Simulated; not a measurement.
# Sc (P6_3/mmc): coupling and resistivity by level of theory, part 3 of 5

Each step names its level of theory.

So far, coupling constant λ: step 4 (electron–phonon run: LDA at its own relaxed cell) 0.551; step 6 (electron–phonon run: PBEsol at its own relaxed cell) 0.439. Also resistivity at 300 K (μΩ cm): step 4 52.0; step 6 44.0.

## Step 7: Electron–phonon run: the database cell, unrelaxed

The base functional is run at the starting cell, unrelaxed, so that the lattice constant is the database's and not the functional's.

This step: DFT PBE, scalar-relativistic, plane waves, PAW.

Contents of input.yaml:

```yaml
crystal:
  lattice:
    - [3.309, 0.0, 0.0]
    - [-1.6545, 2.8656780611, 0.0]
    - [0.0, 0.0, 5.2733]
  atoms:
    - { symbol: Sc, position: [0.3333333333, 0.6666666667, 0.25] }
    - { symbol: Sc, position: [0.6666666667, 0.3333333333, 0.75] }
kpoints:
  mp_grid: { grid: [9, 9, 4] }
hamiltonian:
  xc: pbe
scf:
  occupations: { method: methfessel_paxton, width: 0.2 }
output:
  eigenvalues: true
phonons:
  method: dfpt
  qmesh: [3, 3, 1]
  temperatures: { t_max: 1000, t_step: 50 }
  qpath:
    path:
      - [[0.0, 0.0, 0.0], [0.5, 0.0, 0.0], [0.33333333, 0.33333333, 0.0], [0.0, 0.0, 0.0], [0.0, 0.0, 0.5], [0.5, 0.0, 0.5], [0.33333333, 0.33333333, 0.5], [0.0, 0.0, 0.5]]
      - [[0.5, 0.0, 0.5], [0.5, 0.0, 0.0]]
      - [[0.33333333, 0.33333333, 0.5], [0.33333333, 0.33333333, 0.0]]
    npoints: 10
  electrical_resistivity:
    mesh: [12, 12, 8]
    temperatures: [20.0, 50.0, 80.0, 100.0, 150.0, 200.0, 273.0, 300.0, 400.0, 500.0, 600.0, 800.0]
  superconductivity: { mesh: [12, 12, 8], eliashberg_equations: false }
```

Launch:

```bash
dft run input.yaml --threads 4 --pin off --max-ram 10240MiB --backend cpu --events-out ev --progress --plain --runs-dir out
```

Numbers of over 12 decimals in the logs are rounded to 6 here.

The log of the run:

```text
[...]
Crystal: 2 atoms, lattice volume = 50.004 Å³
Basis set: ecut = 420 eV, 989 PW (Γ), exchange–correlation on 48×48×72 points (8 copies of the dense FFT grid, shifted against one another)
Bands: 15, of which v1, the nominal top of the filled ones, is band 11 counted from 1 (10 counted from 0)
Symmetry: 24 space group operations
k-points: 36 of 324
[...]
SCF iter   1: F=—  HF=-4271.620166 eV  |F-HF|=—  |Δ(HF+E_count)|=         —  Δρ=2.22e-3  dr2=2.14e-3  ethr=1.77e-3  ⟨swp⟩=3.2  Hψ=1984  notcnv=0
[...]
SCF iter   7: F=-4271.619498 eV  HF=-4271.619498 eV  |F-HF|=9.09e-13  |Δ(HF+E_count)|=  1.41e-10  S|Δr|=    0.00e0  Δρ=5.09e-8  dr2=4.64e-13  ethr=1.00e-12  ⟨swp⟩=4.9  Hψ=1981  notcnv=0
SCF 1 converged in 7 iterations: F = -4271.619498 eV  dr2 = 4.64e-13
[...]
SCF iter   1: F=—  HF=-4271.620166 eV  |F-HF|=—  |Δ(HF+E_count)|=         —  Δρ=2.22e-3  dr2=2.14e-3  ethr=1.77e-3  ⟨swp⟩=3.2  Hψ=1984  notcnv=0
[...]
SCF iter   7: F=-4271.619498 eV  HF=-4271.619498 eV  |F-HF|=2.73e-12  |Δ(HF+E_count)|=  1.41e-10  S|Δr|=    0.00e0  Δρ=5.09e-8  dr2=4.75e-13  ethr=1.00e-12  ⟨swp⟩=2.0  Hψ=1083  notcnv=0
SCF 2 converged in 7 iterations: F = -4271.619498 eV  dr2 = 4.75e-13
[...]
SCF converged after 7 iterations
[...]
Free energy (F): -4271.619498 eV
[...]
Internal energy: -4271.621617 eV  (E = F + TS)
E sigma→0 (E₀):  -4271.620027 eV
Entropy (-TS):   0.002120 eV (1.060 meV/atom)
Fermi energy:    9.090377 eV
[...]
--- Band table (eV; the first three rows and the last of 36) ---
  k-point 0: bands = [... 7 lower, -18.7590, 3.9975, 7.4416, 9.5138, 10.6883, 10.6883, 10.8066, 11.0954]
  k-point 1: bands = [... 7 lower, -18.7923, 4.3951, 6.8079, 9.5487, 10.5533, 10.5853, 10.5853, 10.9045]
  k-point 2: bands = [... 7 lower, -18.8123, 5.4756, 5.4756, 9.9843, 9.9843, 10.6321, 10.6321, 10.6321]
  k-point 35: bands = [... 7 lower, -18.8319, 8.7125, 8.7125, 8.9805, 8.9805, 9.3480, 9.3480, 11.4193]
[...]
ASR residual: 1.493e-5 → 0.000e0 eV/Å²; symmetrization residual: 3.860e-12 eV/Å²
  ASR residual per site (eV/Å²): 1.49e-5 1.49e-5
  Γ frequencies (cm⁻¹): 0.00 0.00 0.00 135.29 135.29 213.05
--- Phonons (arbitrary-q DFPT): 3 irreducible q on the 3×3×1 mesh ---
[...]
interpolated dispersion: 93 rows × 6 modes
[...]
--- Electrical resistivity: potentials and phonons of a 3×3×1 supercell ---
[...]
at the Fermi level of each mesh (of a tensor a third of its trace):
[...]
12×12×8                     2.1357              3.5809    0.4833    0.5408          18.830
          6×6×4                     1.7958              3.0995    0.4175    0.4935          19.318
  resistivity on the deck's mesh, µΩ·cm:
[...]
20.00     1.7245e-2              no     2.1603e-2     2.1603e-2     8.5292e-3       3.1602e-2         3.4380e-2
     50.00      1.5316e0              no      1.9339e0      1.9339e0     7.2695e-1        2.3460e0          1.7405e0
     80.00      7.0124e0              no      8.7967e0      8.7967e0      3.4437e0        8.6021e0          7.1022e0
    100.00      1.1867e1              no      1.4857e1      1.4857e1      5.8877e0        1.3503e1          1.1609e1
    150.00      2.4331e1              no      3.0409e1      3.0409e1      1.2174e1        2.5902e1          2.3073e1
    200.00      3.6138e1              no      4.5116e1      4.5116e1      1.8182e1        3.7945e1          3.4005e1
    273.00      5.2558e1              no      6.5489e1      6.5489e1      2.6694e1        5.5050e1          4.9285e1
    300.00      5.8488e1              no      7.2821e1      7.2821e1      2.9821e1        6.1291e1          5.4812e1
    400.00      8.0063e1              no      9.9369e1      9.9369e1      4.1450e1        8.4172e1          7.4909e1
    500.00      1.0119e2              no      1.2516e2      1.2516e2      5.3254e1        1.0679e2          9.4521e1
    600.00      1.2196e2              no      1.5030e2      1.5030e2      6.5275e1        1.2920e2          1.1370e2
    800.00      1.6240e2              no      1.9862e2      1.9862e2      8.9948e1        1.7347e2          1.5065e2
[...]
vibrations of 9 cells: unjudged by the run; compare a larger repeat
[...]
--- Superconductivity: potentials and phonons of a 3×3×1 supercell ---
[...]
mesh         λ    ħω_log (meV)  μ* declared at (meV)
        12×12×8    0.4833          18.830               20.014
          6×6×4    0.4175          19.318               20.306
  λ by the species' shares of the modes' patterns: Sc 0.4833
[...]
0.08      3.120         3.185             -             -             -             -              -
      0.10      2.313         2.358             -             -             -             -              -
      0.12      1.636         1.664             -             -             -             -              -
      0.13      1.346         1.369             -             -             -             -              -
      0.14      1.089         1.107             -             -             -             -              -
      0.16      0.672         0.682             -             -             -             -              -
      0.20      0.182         0.185             -             -             -             -              -
[...]
vibrations of 9 cells: unjudged by the run; compare a larger repeat
[...]
```

Run time: 43 s. Hardware: 4 threads of Arm Neoverse V2, shared host; peak memory 0.75 GiB; 2.6 min of CPU time.

Numbers from this step:

```
volume per atom                                   : 25.00 Å³
zero point energy                                 : 0.06106 eV/cell
highest frequency, solved or plainly interpolated : 220 cm⁻¹
Debye temperature (second moment)                 : 312 K
resistivity at 300 K                              : 58.49 μΩ cm, mean of the axes
coupling constant λ                               : 0.4833
density of states at the Fermi level              : 2.136 states/eV a spin and cell
log mean phonon energy ħω_log                     : 18.83 meV
transport coupling constant λ_tr                  : 0.5172, 0.5172, 0.588 (xx, yy, zz)
Drude plasma energy                               : 2.837, 2.837, 4.729 eV (xx, yy, zz)
resistivity times mean free path                  : 14.91, 14.91, 5.331 × 10⁻¹⁶ Ω m² (xx, yy, zz)
second-moment phonon energy ħω₂                   : 20.01 meV
coupling λ by branch                              : 0.103, 0.0921, 0.0713, 0.0889, 0.0659, 0.0616 (branches by rank of frequency)
```

The Eliashberg function α²F has structure finer than the step of the table below, so its rows give means over 1 meV, whole bins alone (the curve runs from 0.107 to 27.2 meV). Peaks (meV: height): α²F 21.0: 0.605, 21.8: 0.588, 25.9: 0.514; α²F tr 21.0: 0.808, 21.8: 0.782, 25.9: 0.673.

The Eliashberg function α²F by phonon energy; means over each step:

```csv
phonon energy (meV),α²F,α²F tr
1,0,0
2,7.4e-5,2.4e-6
3,3.8e-4,1.0e-4
4,0.00143,3.6e-4
5,0.00326,9.2e-4
6,0.00626,0.00196
7,0.0104,0.00390
8,0.0148,0.00665
9,0.0201,0.0104
10,0.0277,0.0159
11,0.0372,0.0237
12,0.0514,0.0365
13,0.0693,0.0555
14,0.0988,0.0871
15,0.151,0.140
16,0.219,0.218
17,0.286,0.303
18,0.324,0.370
19,0.353,0.424
20,0.391,0.476
21,0.502,0.655
22,0.528,0.677
23,0.442,0.528
24,0.399,0.468
25,0.398,0.503
26,0.354,0.438
```

By its own test the run is not converged in the mesh. λ = 0.483 and 58.5 μΩ cm at 300 K. This session holds no earlier run at the same level of theory and cell to set it against. The run's own test puts 47 % between its two finest meshes on the component of the resistivity at 300 K that moves most, so it is not converged. By the run's own test λ moves by 14 % between its two finest scattering meshes.

## Step 8: Relaxing tightly for phonons (PBE, PseudoDojo norm-conserving pseudopotentials)

The cell is relaxed at this level, with tight thresholds.

Total energies from different potential files don't compare. The cutoff isn't typed and follows the default for these files.

This step: DFT PBE, scalar-relativistic, plane waves, PseudoDojo norm-conserving pseudopotentials.

Contents of input.yaml:

```yaml
crystal:
  lattice:
    - [3.3196259682, 0.0, 0.0]
    - [-1.6598129841, 2.8748804195, 0.0]
    - [0.0, 0.0, 5.1634992892]
  atoms:
    - { symbol: Sc, position: [0.3333333333, 0.6666666667, 0.25] }
    - { symbol: Sc, position: [0.6666666667, 0.3333333333, 0.75] }
kpoints:
  mp_grid: { grid: [12, 12, 6] }
hamiltonian:
  xc: pbe
  pseudopotentials: { kind: nc, accuracy: standard }
scf:
  occupations: { method: methfessel_paxton, width: 0.2 }
output:
  forces: true
  stress: true
  eigenvalues: true
relax:
  adjacent_minimum: "off"
  f_tol: 0.001
  max_steps: 60
  cell: { stress_tol: 0.01 }
```

The log of the run:

```text
[the first part of the log is left out]
  E_kinetic    = 966.189955
  E_local      = -2132.902105  (includes V_loc(G=0)·N_el)
  E_nonlocal   = 128.863701
  E_hartree    = 573.211542
  E_xc         = -440.215223
  E_vxc        = -446.327845  (∫ρ·V_xc dr)
  E_ewald      = -1728.911528
  E_smearing   = -0.004170  (= −TS)
  E_closure    = -0.000000  (closes the sum)
  Σ components = -2633.767828   (vs F -2633.767828, Δ=0.00e0)
[...]
--- Stress (GPa, compression-positive) ---
        0.003352      -0.000000       0.000000
       -0.000000       0.003352       0.000000
        0.000000       0.000000      -0.002067
  P = ⅓ Tr σ = 0.0015 GPa (0.015 kbar)
--- Band table (eV; the first three rows and the last of 76) ---
[...]
--- Relaxed structure (2 steps of the walk, 2 accepted, 1 SCFs on fresh bases) ---
[...]
cell:  # Å, volume = 49.2660 Å³
    - [3.319789, 0, 0]
    - [-1.659894, 2.875021, 0]
    - [0, 0, 5.161733]
  atoms:
    - { symbol: Sc, position: [0.333333, 0.666667, 0.25] }
    - { symbol: Sc, position: [0.666667, 0.333333, 0.75] }
```

Run time: 5.7 s. Hardware: 4 threads; peak memory 0.51 GiB; 22 s of CPU time.

Little changed from the start: no atom moved by 0.005 Å and no cell edge by 0.1 %.

This step gave:

```
pressure        : 0.001545 GPa
volume per atom : 24.63 Å³
```

The largest force is now zero by symmetry and the largest stress component 0.0034 GPa, small enough for phonons.

## Step 9: Electron–phonon run: PseudoDojo files

Another set of potentials is tried, at its own relaxed cell, which can differ from that of the runs before.

Contents of input.yaml:

```yaml
crystal:
  lattice:
    - [3.3197886554, 0.0, 0.0]
    - [-1.6598943277, 2.8750213108, 0.0]
    - [0.0, 0.0, 5.1617325148]
  atoms:
    - { symbol: Sc, position: [0.3333333333, 0.6666666667, 0.25] }
    - { symbol: Sc, position: [0.6666666667, 0.3333333333, 0.75] }
kpoints:
  mp_grid: { grid: [9, 9, 4] }
hamiltonian:
  xc: pbe
  pseudopotentials: { kind: nc, accuracy: standard }
scf:
  occupations: { method: methfessel_paxton, width: 0.2 }
output:
  eigenvalues: true
phonons:
  method: dfpt
  qmesh: [3, 3, 1]
  temperatures: { t_max: 1000, t_step: 50 }
  qpath:
    path:
      - [[0.0, 0.0, 0.0], [0.5, 0.0, 0.0], [0.33333333, 0.33333333, 0.0], [0.0, 0.0, 0.0], [0.0, 0.0, 0.5], [0.5, 0.0, 0.5], [0.33333333, 0.33333333, 0.5], [0.0, 0.0, 0.5]]
      - [[0.5, 0.0, 0.5], [0.5, 0.0, 0.0]]
      - [[0.33333333, 0.33333333, 0.5], [0.33333333, 0.33333333, 0.0]]
    npoints: 10
  electrical_resistivity:
    mesh: [12, 12, 8]
    temperatures: [20.0, 50.0, 80.0, 100.0, 150.0, 200.0, 273.0, 300.0, 400.0, 500.0, 600.0, 800.0]
  superconductivity: { mesh: [12, 12, 8], eliashberg_equations: false }
```

The log of the run:

```text
[...]
Crystal: 2 atoms, lattice volume = 49.266 Å³
Basis set: ecut = 1061.244064 eV, 3885 PW (Γ), exchange–correlation on 72×72×120 points (8 copies of the dense FFT grid, shifted against one another)
Bands: 15, of which v1, the nominal top of the filled ones, is band 11 counted from 1 (10 counted from 0)
Symmetry: 24 space group operations
k-points: 36 of 324
[...]
SCF iter   1: F=—  HF=-2633.870005 eV  |F-HF|=—  |Δ(HF+E_count)|=         —  Δρ=2.22e-2  dr2=3.21e-1  ethr=3.10e-3  ⟨swp⟩=2.7  Hψ=1992  notcnv=0
[...]
SCF iter   8: F=-2633.777201 eV  HF=-2633.777201 eV  |F-HF|=1.36e-12  |Δ(HF+E_count)|=  2.14e-11  S|Δr|=    0.00e0  Δρ=5.18e-8  dr2=9.17e-13  ethr=1.00e-12  ⟨swp⟩=7.3  Hψ=3274  notcnv=0
SCF 1 converged in 8 iterations: F = -2633.777201 eV  dr2 = 9.17e-13
[...]
SCF iter   1: F=—  HF=-2633.870005 eV  |F-HF|=—  |Δ(HF+E_count)|=         —  Δρ=2.22e-2  dr2=3.21e-1  ethr=3.10e-3  ⟨swp⟩=2.7  Hψ=1992  notcnv=0
[...]
SCF iter   8: F=-2633.777201 eV  HF=-2633.777201 eV  |F-HF|=9.09e-13  |Δ(HF+E_count)|=  2.14e-11  S|Δr|=    0.00e0  Δρ=5.21e-8  dr2=9.14e-13  ethr=1.00e-12  ⟨swp⟩=3.0  Hψ=1476  notcnv=0
SCF 2 converged in 8 iterations: F = -2633.777201 eV  dr2 = 9.14e-13
[...]
SCF converged after 8 iterations
[...]
Free energy (F): -2633.777201 eV
[...]
Internal energy: -2633.782552 eV  (E = F + TS)
E sigma→0 (E₀):  -2633.778539 eV
Entropy (-TS):   0.005351 eV (2.675 meV/atom)
Fermi energy:    9.246128 eV
[...]
--- Band table (eV; the first three rows and the last of 36) ---
  k-point 0: bands = [... 7 lower, -18.5535, 4.1283, 7.6236, 9.8759, 10.8420, 10.8420, 11.1190, 11.2941]
  k-point 1: bands = [... 7 lower, -18.6013, 4.5456, 7.0281, 9.8256, 10.7078, 10.7078, 10.8466, 11.0682]
  k-point 2: bands = [... 7 lower, -18.6251, 5.6732, 5.6732, 10.2401, 10.2401, 10.7556, 10.7556, 10.7556]
  k-point 35: bands = [... 7 lower, -18.6300, 8.8441, 8.8441, 9.1255, 9.1255, 9.5134, 9.5134, 11.6480]
[...]
ASR residual: 6.114e-5 → 0.000e0 eV/Å²; symmetrization residual: 5.684e-14 eV/Å²
  ASR residual per site (eV/Å²): 6.11e-5 6.11e-5
  Γ frequencies (cm⁻¹): 0.00 0.00 0.00 143.45 143.45 231.19
--- Phonons (arbitrary-q DFPT): 3 irreducible q on the 3×3×1 mesh ---
[...]
interpolated dispersion: 93 rows × 6 modes
[...]
--- Electrical resistivity: potentials and phonons of a 3×3×1 supercell ---
[...]
at the Fermi level of each mesh (of a tensor a third of its trace):
[...]
12×12×8                     1.9861              3.6969    0.4404    0.4913          19.959
          6×6×4                     1.6381              3.1117    0.3713    0.4380          20.345
  resistivity on the deck's mesh, µΩ·cm:
[...]
20.00     9.6561e-3              no     1.1561e-2     1.1561e-2     5.8464e-3       1.8432e-2         2.1572e-2
     50.00      1.0685e0              no      1.3324e0      1.3324e0     5.4046e-1        1.7023e0          1.2371e0
     80.00      5.3348e0              no      6.6567e0      6.6567e0      2.6909e0        6.7467e0          5.4633e0
    100.00      9.3085e0              no      1.1610e1      1.1610e1      4.7052e0        1.0818e1          9.1723e0
    150.00      1.9744e1              no      2.4613e1      2.4613e1      1.0006e1        2.1221e1          1.8773e1
    200.00      2.9688e1              no      3.6986e1      3.6986e1      1.5093e1        3.1367e1          2.7972e1
    273.00      4.3544e1              no      5.4168e1      5.4168e1      2.2296e1        4.5840e1          4.0862e1
    300.00      4.8560e1              no      6.0368e1      6.0368e1      2.4945e1        5.1140e1          4.5539e1
    400.00      6.6865e1              no      8.2885e1      8.2885e1      3.4825e1        7.0652e1          6.2610e1
    500.00      8.4865e1              no      1.0484e2      1.0484e2      4.4905e1        9.0018e1          7.9367e1
    600.00      1.0261e2              no      1.2630e2      1.2630e2      5.5220e1        1.0925e2          9.5819e1
    800.00      1.3734e2              no      1.6774e2      1.6774e2      7.6551e1        1.4729e2          1.2780e2
[...]
vibrations of 9 cells: unjudged by the run; compare a larger repeat
[...]
--- Superconductivity: potentials and phonons of a 3×3×1 supercell ---
[...]
mesh         λ    ħω_log (meV)  μ* declared at (meV)
        12×12×8    0.4404          19.959               21.114
          6×6×4    0.3713          20.345               21.310
  λ by the species' shares of the modes' patterns: Sc 0.4404
[...]
0.08      2.311         2.353             -             -             -             -              -
      0.10      1.613         1.639             -             -             -             -              -
      0.12      1.056         1.072             -             -             -             -              -
      0.13      0.830         0.842             -             -             -             -              -
      0.14      0.637         0.646             -             -             -             -              -
      0.16      0.344         0.349             -             -             -             -              -
      0.20      0.061         0.061             -             -             -             -              -
[...]
vibrations of 9 cells: unjudged by the run; compare a larger repeat
[...]
```

Run time: 2.2 min. Hardware: 4 threads; peak memory 1.5 GiB.

Numbers from this step:

```
zero point energy                                 : 0.06300 eV/cell
highest frequency, solved or plainly interpolated : 231.2 cm⁻¹
Debye temperature (second moment)                 : 322 K
resistivity at 300 K                              : 48.56 μΩ cm, mean of the axes
coupling constant λ                               : 0.4404
density of states at the Fermi level              : 1.986 states/eV a spin and cell
log mean phonon energy ħω_log                     : 19.96 meV
transport coupling constant λ_tr                  : 0.4756, 0.4756, 0.5227 (xx, yy, zz)
Drude plasma energy                               : 2.96, 2.96, 4.845 eV (xx, yy, zz)
resistivity times mean free path                  : 14.81, 14.81, 5.312 × 10⁻¹⁶ Ω m² (xx, yy, zz)
second-moment phonon energy ħω₂                   : 21.11 meV
coupling λ by branch                              : 0.0739, 0.0893, 0.0669, 0.0798, 0.0654, 0.065 (branches by rank of frequency)
```

Resistivity, by row:

```csv
T (K),ρ_xx (μΩ cm),ρ_yy,ρ_zz,"ρ by Ziman's lowest order, mean","ρ by relaxation times, mean",within 2 % of the coarser mesh
20,0.01156,0.01156,0.005846,0.01843,0.02157,no
50,1.332,1.332,0.5405,1.702,1.237,no
80,6.657,6.657,2.691,6.747,5.463,no
100,11.61,11.61,4.705,10.82,9.172,no
150,24.61,24.61,10.01,21.22,18.77,no
200,36.99,36.99,15.09,31.37,27.97,no
273,54.17,54.17,22.3,45.84,40.86,no
300,60.37,60.37,24.94,51.14,45.54,no
400,82.89,82.89,34.82,70.65,62.61,no
500,104.8,104.8,44.91,90.02,79.37,no
600,126.3,126.3,55.22,109.2,95.82,no
800,167.7,167.7,76.55,147.3,127.8,no
```

By its own test the run is not converged in the mesh. λ = 0.440 and 48.6 μΩ cm at 300 K. This session holds no earlier run at the same level of theory and cell to set it against. The run's own test puts 50 % between its two finest meshes on the component of the resistivity at 300 K that moves most, so it is not converged. By the run's own test λ moves by 16 % between its two finest scattering meshes.

(Part 3 of 5 ends here.)

[Logs are printed without paths, hosts, clocks, repeated set-up lines and the standing remarks that a program may print on its own settings, such as how far it seeks lower states.]

[Hosts, paths, dates, database ids (printed as entryN), source tags and the programs' standing remarks are cut or masked in the printed files.]
